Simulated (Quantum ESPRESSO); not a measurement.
# How volume moves the moments of MnI2

How does volume change the magnetic state of MnI2?

Program: Quantum ESPRESSO 7.5. Level of theory: PBE; plane waves with GBRV 1.5 PBE potentials, no spin-orbit coupling. Results are calculated unless marked as measured.

Report form: the programs' logs are mostly left out.

The database entry behind the starting cell has ideal inner coordinates that were not refined, so it need not match the best structure at ambient conditions.

## 1. The starting structure

The structure is trigonal, space group P-3m1 (No. 164). Conventional cell: a = 4.160 Å, b = 4.160 Å, c = 6.820 Å, α = 90.00°, β = 90.00°, γ = 120.00°. Nearest to Mn lie 6 I at 2.95 Å. I has 3 Mn at 2.95 Å nearest. Farther neighbours and most contacts between anions are not listed.

The cell comes from the Crystallography Open Database.

## 2. Volume 0.94, ferro +

All lengths scale alike; the factor is that of the volume. Atoms keep their fractional places. Seeded atoms are those given a starting moment.

Contents of pw.in:

```
&CONTROL
  calculation = 'scf'
  prefix = 'pwscf'
  outdir = './tmp'
  pseudo_dir = './pseudo'
  disk_io = 'nowf'
  tprnfor = .true.
  tstress = .true.
/
&SYSTEM
  ibrav = 0
  celldm(1) = 8
  nat = 3
  ntyp = 2
  ecutwfc = 40
  ecutrho = 280
  nbnd = 24
  occupations = 'smearing'
  smearing = 'fd'
  degauss = 0.00367493
  nspin = 2
  starting_magnetization(1) = 0.3
  starting_magnetization(2) = 0
/
&ELECTRONS
  conv_thr = 6d-09
  electron_maxstep = 150
  mixing_beta = 0.3
/
ATOMIC_SPECIES
Mn     54.9380 mn_pbe_v1.5.uspp.F.UPF
I     126.9045 i_pbe_v1.uspp.F.UPF
CELL_PARAMETERS alat
   0.9625977197001    0.0000000000000    0.0000000000000
  -0.4812988598501    0.8336340788745    0.0000000000000
   0.0000000000000    0.0000000000000    1.5781049154686
ATOMIC_POSITIONS crystal
Mn      0.0000000000    0.0000000000    0.0000000000
I       0.3333333333    0.6666666667    0.2500000000
I       0.6666666667    0.3333333333    0.7500000000
K_POINTS automatic
6 6 6 0 0 0
```

The run is started by

```sh
$ OMP_NUM_THREADS=1 mpirun -n 2 pw.x -nk 2 -in pw.in > pw.out
```

The job ended after 37 s (2 MPI ranks of Arm Neoverse V2, shared host; peak memory 0.37 GiB).

Spin moment in the atom's sphere by atom:

```csv
atom,spin moment in the atom's sphere (μB)
Mn1,4.44
I2,0.11
I3,0.11
```

This step gave:

```
smearing term TS       : 4.68e-6 eV
pressure               : 1.684 GPa
magnetization          : 5 μB
absolute magnetization : 5 μB
final state            : ferromagnetic
```

## 3. Volume 0.94, no spin polarisation

pw.in: that of step 2 with these lines changed.

```diff
@@ -16,3 +16,3 @@
   ecutrho = 280
-  nbnd = 24
+  nbnd = 22
   occupations = 'smearing'
@@ -20,5 +20,2 @@
   degauss = 0.00367493
-  nspin = 2
-  starting_magnetization(1) = 0.3
-  starting_magnetization(2) = 0
 /
```

The job ended after 20 s (2 MPI ranks; peak memory 0.32 GiB; 40 s of CPU time).

This step gave:

| Item | Value |
| --- | --- |
| smearing term TS | 0.09709 eV |
| pressure | -6.622 GPa |
| final state | non-magnetic (no spin polarisation) |

## 4. Volume 1.1, ferro +

pw.in: that of step 3 with these lines changed.

```diff
@@ -16,3 +16,3 @@
   ecutrho = 280
-  nbnd = 22
+  nbnd = 24
   occupations = 'smearing'
@@ -20,2 +20,5 @@
   degauss = 0.00367493
+  nspin = 2
+  starting_magnetization(1) = 0.3
+  starting_magnetization(2) = 0
 /
@@ -30,5 +33,5 @@
 CELL_PARAMETERS alat
-   0.9625977197001    0.0000000000000    0.0000000000000
-  -0.4812988598501    0.8336340788745    0.0000000000000
-   0.0000000000000    0.0000000000000    1.5781049154686
+   1.0143778850974    0.0000000000000    0.0000000000000
+  -0.5071889425487    0.8784770175202    0.0000000000000
+   0.0000000000000    0.0000000000000    1.6629945135479
 ATOMIC_POSITIONS crystal
```

The job ended after 53 s (2 MPI ranks; peak memory 0.37 GiB).

Numbers from this step:

```yaml
smearing_term_ts: 7.64e-8 eV
pressure: -2.751 GPa
magnetization: 5 μB
absolute_magnetization: 5.001 μB
final_state: ferromagnetic
largest_moment: 4.572 μB
```

## 5. Trends

The runs not shown differ from these in the moved quantity alone.

States, by row:

```csv
volume,ferro +,no spin polarisation
0.94,ferromagnetic,non-magnetic
0.97,ferromagnetic,non-magnetic
1,ferromagnetic,non-magnetic
1.03,ferromagnetic,non-magnetic
1.06,ferromagnetic,non-magnetic
1.1,ferromagnetic,non-magnetic
```

The largest site moment, ferro + by volume:

```csv
volume (factor),"largest site moment, ferro + (μB)"
0.9400,4.44
0.9700,4.47
1.0000,4.50
1.0300,4.52
1.0600,4.54
1.1000,4.57
```

The energy less that of the parallel start, no spin polarisation by volume:

```csv
volume (factor),"energy less that of the parallel start, no spin polarisation (meV a seeded atom)"
0.9400,2433
0.9700,2583
1.0000,2721
1.0300,2847
1.0600,2963
1.1000,3103
```

The energy over the lowest by volume; values in meV an atom:

```csv
volume (factor),ferro +,no spin polarisation
0.9400,7.47,818
0.9700,0.268,861
1.0000,0,907
1.0300,5.40,955
1.0600,15.8,1003
1.1000,35.7,1070
```

## 6. Summary of results

- moment, parallel start: 4.44 to 4.57 μB
- states met from these starts: ferromagnetic

The moment of the parallel start goes from 4.44 μB at 0.94 to 4.57 μB at 1.1. The net moment of the cell goes from 5 to 5 μB. The radius of the spheres follows the nearest distance, so part of the change of the site moments is the spheres'. Only a parallel start was run beside the spinless one, so opposed or spiral orders, which may lie lower, are not probed.

[Logs and program files are shortened in this print: banners, set-up blocks, solver, clock and traceback lines can be left out without a mark of their own.]

[Logs are printed without paths, hosts, clocks, repeated set-up lines and the standing remarks that a program may print on its own settings, such as how far it seeks lower states.]

[Hosts, paths, dates, database ids (printed as entryN), source tags and the programs' standing remarks are cut or masked in the printed files.]

[Where a cell is said to come from a database of computed structures, the database is the Materials Project.]
